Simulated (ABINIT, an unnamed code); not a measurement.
# Ca3BiN (Pm-3m): G0W0 on several meshes in ABINIT

How does the mesh move the gap of Ca3BiN (Pm-3m)?

Program: ABINIT 10.8.3. Level of theory: LDA and many-body steps on it, plane waves. Results are calculated unless marked as measured.

### Step 1. Set-up

Symmetry: Pm-3m, No. 221, cubic system. The conventional cell has a = 4.888 Å, b = 4.888 Å, c = 4.888 Å, α = 90.00°, β = 90.00°, γ = 90.00°. Nearest to Ca lie 2 N at 2.44 Å. Nearest to Bi lie 12 Ca at 3.46 Å. Nearest to N lie 6 Ca at 2.44 Å. Farther neighbours and most contacts between anions are not listed.

The cell and positions come from the Crystallography Open Database and are kept as given unless a step says otherwise. Spin-orbit coupling is left out unless a step names it.

### Step 2. Empty states on the mesh, 2×2×2 mesh, 234 bands

This step: ABINIT 10.8.3; DFT, LDA, plane waves, norm-conserving pseudopotentials.

The sums over transitions need many empty states on a uniform mesh; this step solves for them.

run.abi reads:

```
acell 3*1.0 Angstrom
rprim 
  4.888400000000 0.000000000000 0.000000000000
  0.000000000000 4.888400000000 0.000000000000
  0.000000000000 0.000000000000 4.888400000000
ntypat 3
znucl 20 83 7
natom 5
typat 1 1 1 2 3
xred 
  0.000000000000 0.500000000000 0.500000000000
  0.500000000000 0.000000000000 0.500000000000
  0.500000000000 0.500000000000 0.000000000000
  0.000000000000 0.000000000000 0.000000000000
  0.500000000000 0.500000000000 0.500000000000
pp_dirpath "pseudos"
pseudos "Ca.upf, Bi.upf, N.upf"
ecut 36
ngkpt 2 2 2
nshiftk 1
shiftk 0 0 0
kptopt 1
chksymbreak 0
iscf -2
irdden 1
istwfk *1
nband 234
nbdbuf 20
tolwfr 1e-09
nstep 60
prtvol 0
indata_prefix "in"
outdata_prefix "out"
tmpdata_prefix "tmp"
```

Launch:

```
> OMP_NUM_THREADS=1 mpirun -n 4 abinit run.abi > log
```

Numbers of over 12 decimals in the logs are rounded to 6 here.

What it wrote:

```text
.Version 10.8.3 of ABINIT. v10.8.2 released Aug 2026.

 Symmetries : space group Pm -3 m (#221); Bravais cP (primitive cubic)
[... echo of the input left out ...]
== DATASET  1 ==================================================================
-   mpi_nproc: 4, omp_nthreads: 1 (-1 if OMP is not activated)

--- !DatasetInfo
iteration_state: {dtset: 1, }
dimensions: {natom: 5, nkpt: 4, mband: 234, nsppol: 1, nspinor: 1, nspden: 1, mpw: 8217, }
cutoff_energies: {ecut:  36.0, pawecutdg:  -1.0, }
[...]
2.83838    2.83838    2.87471    2.87471    2.87472    2.87656    2.87656    2.87656
   2.88857    2.88857    2.88857    2.90618    2.90618    2.90619    2.93346    2.93474
   2.95899    2.95989
 prteigrs : prtvol=0 or 1, do not print more k-points.

== END DATASET(S) ==============================================================
================================================================================

 -outvars: echo values of variables after computation  --------
            nband         234
             nkpt           4
          spgroup         221
 [... the other variables as echoed above ...]

 Calculation completed.
```

The job ended after 1.7 min (4 MPI ranks of Arm Neoverse V1, shared host; peak memory 0.55 GiB).

Numbers from this step:

```yaml
gap: 0.3369 eV
k_of_the_valence_top: 0, 0, 0
k_of_the_conduction_bottom: 0, 0, 0
least_direct_gap: 0.3369 eV
k_points_computed: 4
lowest_point_of_the_top_converged_band_above_the_valence_top: 67.3221 eV
```

On this mesh the gap is 0.337 eV.

The density comes from a self-consistent run that is not shown.

### Step 3. Screening, 2×2×2 mesh, 102 bands, screening to 114.3 eV

The RPA dielectric matrix is built and inverted for each q.

This step: RPA screening on LDA, plane waves, norm-conserving pseudopotentials.

Changes to run.abi since step 2:

```diff
@@ -23,10 +23,11 @@
 chksymbreak 0
-iscf -2
-irdden 1
 istwfk *1
-nband 234
-nbdbuf 20
-tolwfr 1e-09
-nstep 60
-prtvol 0
+occopt 1
+irdwfk 1
+optdriver 3
+nband 102
+ecuteps 4.2
+inclvkb 2
+awtr 1
+symchi 1
 indata_prefix "in"
```

What it wrote:

```text
.Version 10.8.3 of ABINIT. v10.8.2 released Aug 2026.

 Symmetries : space group Pm -3 m (#221); Bravais cP (primitive cubic)
[... echo of the input left out ...]
== DATASET  1 ==================================================================
-   mpi_nproc: 4, omp_nthreads: 1 (-1 if OMP is not activated)

--- !DatasetInfo
iteration_state: {dtset: 1, }
dimensions: {natom: 5, nkpt: 4, mband: 102, nsppol: 1, nspinor: 1, nspden: 1, mpw: 8217, }
cutoff_energies: {ecut:  36.0, pawecutdg:  -1.0, }
electrons: {nelect:   5.00000000E+01, charge:   0.00000000E+00, occopt:   1.00000000E+00, tsmear:   1.00000000E-02, }

 SCREENING: Calculation of the susceptibility and dielectric matrices

 Based on a program developped by R.W. Godby, V. Olevano, G. Onida, and L. Reining.
 Incorporated in ABINIT by V. Olevano, G.-M. Rignanese, and M. Torrent.
.Using double precision arithmetic ; gwpc =  8

[... cell and pseudopotentials left out ...]
--------------------------------------------------------------------------------

 ==== K-mesh for the wavefunctions ====
 Number of points in the irreducible wedge :     4
[... list of points left out ...]
 Together with 48 symmetry operations and time-reversal symmetry
 yields     8 points in the full Brillouin Zone.

 ==== Q-mesh for the screening function ====
 Number of points in the irreducible wedge :     4
[... list of points left out ...]
 Together with 48 symmetry operations and time-reversal symmetry
 yields     8 points in the full Brillouin Zone.

 setmesh: FFT mesh size selected  =    36x   36x   36
          total number of points  =        46656

 vcoul_init : cutoff-mode = AUXILIARY_FUNCTION
 q-points for optical limit:   1
     1)      0.000010    0.000020    0.000030

- screening: taking advantage of time-reversal symmetry
- Maximum band index for partially occupied states nbvw = 25
- Remaining bands to be divided among processors   nbcw = 77
- Number of bands treated by each node ~19

 Number of electrons calculated from density =   50.0000; Expected =   50.0000
 average of density, n =  0.063427
 r_s =    1.5555
 omega_plasma =   24.2936 [eV]

 calculating chi0 at frequencies [eV] :
  1    0.000000E+00    0.000000E+00
  2    0.000000E+00    2.429362E+01

--------------------------------------------------------------------------------
  q-point number  1        q = ( 0.000000, 0.000000, 0.000000) [r.l.u.]
--------------------------------------------------------------------------------
[... chi0 elements left out ...]
 For q-point:  0.000010 0.000020 0.000030
  dielectric constant = 309.8948
  dielectric constant without local fields = 366.8765

  Average fulfillment of the sum rule on Im[epsilon] for q-point    1 :     53.51  [%]
[... wings left out ...]
  q-point number  2        q = ( 0.500000, 0.000000, 0.000000) [r.l.u.]
--------------------------------------------------------------------------------
[... chi0 elements left out ...]
  Average fulfillment of the sum rule on Im[epsilon] for q-point    2 :     62.12  [%]

 [... 2 further q-points ...]
```

Wall time 22 s (4 MPI ranks); peak memory 1.1 GiB.

Numbers from this step:

| Quantity | Value |
| --- | --- |
| ε∞ with local fields, on this mesh, along the program's q direction | 309.9 |
| the same without local fields | 366.9 |
| plasma frequency | 24.29 eV |
| plane waves in the screening matrix | 341 |

Local fields lower ε∞ by 16 %. The value itself is an artefact of the mesh, where one narrow direct gap carries too much weight.

### Step 4. 2×2×2

The self-energy is evaluated for the states that the input lists, and the levels follow from it, in one-shot runs by the linearised quasiparticle equation.

This step: G0W0 on LDA, plane waves, norm-conserving pseudopotentials.

Changes to run.abi since step 3:

```diff
@@ -26,8 +26,15 @@
 irdwfk 1
-optdriver 3
+optdriver 4
 nband 102
+gwcalctyp 0
+ecutsigx 36
+symsigma 1
+nkptgw 1
+kptgw 
+  0.0000000000 0.0000000000 0.0000000000
+bdgw 
+  23 27
 ecuteps 4.2
-inclvkb 2
-awtr 1
-symchi 1
+irdscr 1
+ppmodel 1
 indata_prefix "in"
```

What it wrote:

```text
.Version 10.8.3 of ABINIT. v10.8.2 released Aug 2026.

 Symmetries : space group Pm -3 m (#221); Bravais cP (primitive cubic)
[... echo of the input left out ...]
== DATASET  1 ==================================================================
-   mpi_nproc: 4, omp_nthreads: 1 (-1 if OMP is not activated)

--- !DatasetInfo
iteration_state: {dtset: 1, }
dimensions: {natom: 5, nkpt: 4, mband: 102, nsppol: 1, nspinor: 1, nspden: 1, mpw: 8217, }
cutoff_energies: {ecut:  36.0, pawecutdg:  -1.0, }
electrons: {nelect:   5.00000000E+01, charge:   0.00000000E+00, occopt:   1.00000000E+00, tsmear:   1.00000000E-02, }

 SIGMA: Calculation of the GW corrections

 Based on a program developped by R.W. Godby, V. Olevano, G. Onida, and L. Reining.
 Incorporated in ABINIT by V. Olevano, G.-M. Rignanese, and M. Torrent.
.Using double precision arithmetic ; gwpc =  8

[... cell and pseudopotentials left out ...]
--------------------------------------------------------------------------------

 ==== K-mesh for the wavefunctions ====
 Number of points in the irreducible wedge :     4
[... list of points left out ...]
 Together with 48 symmetry operations and time-reversal symmetry
 yields     8 points in the full Brillouin Zone.

 ==== Q-mesh for screening function ====
 Number of points in the irreducible wedge :     4
[... list of points left out ...]
 Together with 48 symmetry operations and time-reversal symmetry
 yields     8 points in the full Brillouin Zone.

 vcoul_init : cutoff-mode = AUXILIARY_FUNCTION
 q-points for optical limit:   1
     1)      0.000010    0.000020    0.000030
 setmesh: FFT mesh size selected  =    50x   50x   50
          total number of points  =       125000

 Number of electrons calculated from density =   50.0000; Expected =   50.0000
 average of density, n =  0.063427
 r_s =    1.5555
 omega_plasma =   24.2936 [eV]

 === KS Band Gaps ===
  >>>> For spin  1
   Minimum direct gap =   0.3368 [eV], located at k-point      :   0.0000  0.0000  0.0000
   Fundamental gap    =   0.3368 [eV], Top of valence bands at :   0.0000  0.0000  0.0000
                                       Bottom of conduction at :   0.0000  0.0000  0.0000
 SIGMA fundamental parameters:
 PLASMON POLE MODEL  1
 number of plane-waves for SigmaX                 8217
 number of plane-waves for SigmaC and W            341
 number of plane-waves for wavefunctions          8217
 number of bands                                   102
 number of independent spin polarizations            1
 number of spinorial components                      1
 number of k-points in IBZ                           4
 number of q-points in IBZ                           4
 number of symmetry operations                      48
 number of k-points in BZ                            8
 number of q-points in BZ                            8
 number of frequencies for dSigma/dE                 9
 frequency step for dSigma/dE [eV]                0.25
 number of omega for Sigma on real axis              0
 max omega for Sigma on real axis  [eV]           0.00
 zcut for avoiding poles [eV]                     0.10

 EPSILON^-1 parameters (SCR file):
 dimension of the eps^-1 matrix on file            341
 dimension of the eps^-1 matrix used               341
 number of plane-waves for wavefunctions          8217
 number of bands                                   102
 number of q-points in IBZ                           4
 number of frequencies                               2
 number of real frequencies                          1
 number of imag frequencies                          1

 matrix elements of self-energy operator (all in [eV])

 Perturbative Calculation

--- !SelfEnergy_ee
iteration_state: {dtset: 1, }
kpoint     : [   0.000,    0.000,    0.000, ]
spin       : 1
KS_gap     :    0.337
QP_gap     :    1.168
Delta_QP_KS:    0.832
data: !SigmaeeData |
     Band     E0 <VxcDFT>   SigX SigC(E0)      Z dSigC/dE  Sig(E)    E-E0       E
       23   6.020 -13.609 -16.157   2.694   0.776  -0.288 -13.496   0.113   6.133
       24   6.020 -13.609 -16.157   2.694   0.776  -0.288 -13.496   0.113   6.133
       25   6.020 -13.609 -16.157   2.694   0.776  -0.288 -13.496   0.113   6.133
       26   6.357 -10.000  -4.814  -4.007   0.802  -0.247  -9.055   0.945   7.302
       27   6.357 -10.000  -4.814  -4.007   0.802  -0.247  -9.055   0.945   7.302

== END DATASET(S) ==============================================================
================================================================================

 -outvars: echo values of variables after computation  --------
           etotal      0.0000000000E+00
            nband         102
             nkpt           4
          spgroup         221
 [... the other variables as echoed above ...]

 Calculation completed.
```

Wall time 6.8 s (4 MPI ranks); peak memory 0.93 GiB; 27 s of CPU time.

This step gave:

* G0W0 gap on the points computed: 1.169 eV
* starting gap on the mesh: 0.3369 eV
* k of the valence top: 0, 0, 0
* k of the conduction bottom: 0, 0, 0
* Z at the valence top: 0.776
* Z at the conduction bottom: 0.802
* least direct G0W0 gap on the computed points: 1.169 eV

The gap on the mesh goes from 0.34 eV to 1.17 eV, a correction of +0.83 eV.

### Step 5. Empty states on the mesh, 4×4×4 mesh, 112 bands

This step: DFT, LDA, plane waves, norm-conserving pseudopotentials.

Changes to run.abi since step 4:

```diff
@@ -18,3 +18,3 @@
 ecut 36
-ngkpt 2 2 2
+ngkpt 4 4 4
 nshiftk 1
@@ -23,18 +23,10 @@
 chksymbreak 0
+iscf -2
+irdden 1
 istwfk *1
-occopt 1
-irdwfk 1
-optdriver 4
-nband 102
-gwcalctyp 0
-ecutsigx 36
-symsigma 1
-nkptgw 1
-kptgw 
-  0.0000000000 0.0000000000 0.0000000000
-bdgw 
-  23 27
-ecuteps 4.2
-irdscr 1
-ppmodel 1
+nband 112
+nbdbuf 10
+tolwfr 1e-09
+nstep 60
+prtvol 0
 indata_prefix "in"
```

What it wrote:

```text
.Version 10.8.3 of ABINIT. v10.8.2 released Aug 2026.

 Symmetries : space group Pm -3 m (#221); Bravais cP (primitive cubic)
[... echo of the input left out ...]
== DATASET  1 ==================================================================
-   mpi_nproc: 4, omp_nthreads: 1 (-1 if OMP is not activated)

--- !DatasetInfo
iteration_state: {dtset: 1, }
dimensions: {natom: 5, nkpt: 10, mband: 112, nsppol: 1, nspinor: 1, nspden: 1, mpw: 8217, }
cutoff_energies: {ecut:  36.0, pawecutdg:  -1.0, }
[...]
1.34231    1.34389    1.36840    1.36840    1.37174    1.37174    1.37174    1.40608
   1.45129    1.45129    1.45129    1.56061    1.56092    1.56132    1.57262    1.57512
 prteigrs : prtvol=0 or 1, do not print more k-points.

== END DATASET(S) ==============================================================
================================================================================

 -outvars: echo values of variables after computation  --------
            nband         112
             nkpt          10
          spgroup         221
 [... the other variables as echoed above ...]

 Calculation completed.
```

Run time: 85 s. Hardware: 4 MPI ranks; peak memory 0.51 GiB; 5.6 min of CPU time.

This step gave:

```yaml
gap: 0.3369 eV
k_of_the_valence_top: 0, 0, 0
k_of_the_conduction_bottom: 0, 0, 0
least_direct_gap: 0.3369 eV
k_points_computed: 10
lowest_point_of_the_top_converged_band_above_the_valence_top: 31.31 eV
```

On this mesh the gap is 0.337 eV.

### Step 6. Screening, 4×4×4 mesh, 102 bands, screening to 114.3 eV

This step: RPA screening on LDA, plane waves, norm-conserving pseudopotentials.

Changes to run.abi since step 5:

```diff
@@ -23,10 +23,11 @@
 chksymbreak 0
-iscf -2
-irdden 1
 istwfk *1
-nband 112
-nbdbuf 10
-tolwfr 1e-09
-nstep 60
-prtvol 0
+occopt 1
+irdwfk 1
+optdriver 3
+nband 102
+ecuteps 4.2
+inclvkb 2
+awtr 1
+symchi 1
 indata_prefix "in"
```

What it wrote:

```text
.Version 10.8.3 of ABINIT. v10.8.2 released Aug 2026.

 Symmetries : space group Pm -3 m (#221); Bravais cP (primitive cubic)
[... echo of the input left out ...]
== DATASET  1 ==================================================================
-   mpi_nproc: 4, omp_nthreads: 1 (-1 if OMP is not activated)

--- !DatasetInfo
iteration_state: {dtset: 1, }
dimensions: {natom: 5, nkpt: 10, mband: 102, nsppol: 1, nspinor: 1, nspden: 1, mpw: 8217, }
cutoff_energies: {ecut:  36.0, pawecutdg:  -1.0, }
electrons: {nelect:   5.00000000E+01, charge:   0.00000000E+00, occopt:   1.00000000E+00, tsmear:   1.00000000E-02, }

 SCREENING: Calculation of the susceptibility and dielectric matrices

 Based on a program developped by R.W. Godby, V. Olevano, G. Onida, and L. Reining.
 Incorporated in ABINIT by V. Olevano, G.-M. Rignanese, and M. Torrent.
.Using double precision arithmetic ; gwpc =  8

[... cell and pseudopotentials left out ...]
--------------------------------------------------------------------------------

 ==== K-mesh for the wavefunctions ====
 Number of points in the irreducible wedge :    10
[... list of points left out ...]
 Together with 48 symmetry operations and time-reversal symmetry
 yields    64 points in the full Brillouin Zone.

 ==== Q-mesh for the screening function ====
 Number of points in the irreducible wedge :    10
[... list of points left out ...]
 Together with 48 symmetry operations and time-reversal symmetry
 yields    64 points in the full Brillouin Zone.

 setmesh: FFT mesh size selected  =    36x   36x   36
          total number of points  =        46656

 vcoul_init : cutoff-mode = AUXILIARY_FUNCTION
 q-points for optical limit:   1
     1)      0.000010    0.000020    0.000030

- screening: taking advantage of time-reversal symmetry
- Maximum band index for partially occupied states nbvw = 25
- Remaining bands to be divided among processors   nbcw = 77
- Number of bands treated by each node ~19

 Number of electrons calculated from density =   50.0000; Expected =   50.0000
 average of density, n =  0.063427
 r_s =    1.5555
 omega_plasma =   24.2936 [eV]

 calculating chi0 at frequencies [eV] :
  1    0.000000E+00    0.000000E+00
  2    0.000000E+00    2.429362E+01

--------------------------------------------------------------------------------
  q-point number  1        q = ( 0.000000, 0.000000, 0.000000) [r.l.u.]
--------------------------------------------------------------------------------
[... chi0 elements left out ...]
 For q-point:  0.000010 0.000020 0.000030
  dielectric constant =  52.3493
  dielectric constant without local fields =  56.3473

  Average fulfillment of the sum rule on Im[epsilon] for q-point    1 :     53.62  [%]
[... wings left out ...]
  q-point number  2        q = ( 0.250000, 0.000000, 0.000000) [r.l.u.]
--------------------------------------------------------------------------------
[... chi0 elements left out ...]
  Average fulfillment of the sum rule on Im[epsilon] for q-point    2 :     68.32  [%]

 [... 8 further q-points ...]
```

Elapsed: 2.4 min, on 4 MPI ranks; peak memory 2 GiB.

Numbers from this step:

- ε∞ with local fields, on this mesh, along the program's q direction: 52.35
- the same without local fields: 56.35
- plasma frequency: 24.29 eV
- plane waves in the screening matrix: 341

(Part 1 of 2 ends here.)

[Paths, hosts, dates, memory and timing lines, banners, echoed tables and standing remarks are left out of the program output.]

[Logs are printed without paths, hosts, clocks, repeated set-up lines and the standing remarks that a program may print on its own settings, such as how far it seeks lower states.]

[Runs of the session that timed out or met a known fault of the program may be left out.]

[Hosts, paths, dates, database ids (printed as entryN), source tags and the programs' standing remarks are cut or masked in the printed files.]

[G0W0 gaps are taken among the corrected bands and points alone; a level outside them can change the order at an edge.]

[Where the unnamed code stands beside ABINIT at settings called matched, ABINIT's density can come from a denser mesh and the files from another edition; pairs whose starting gaps differed by over 0.03 eV were left out, so agreement reads better than it is.]
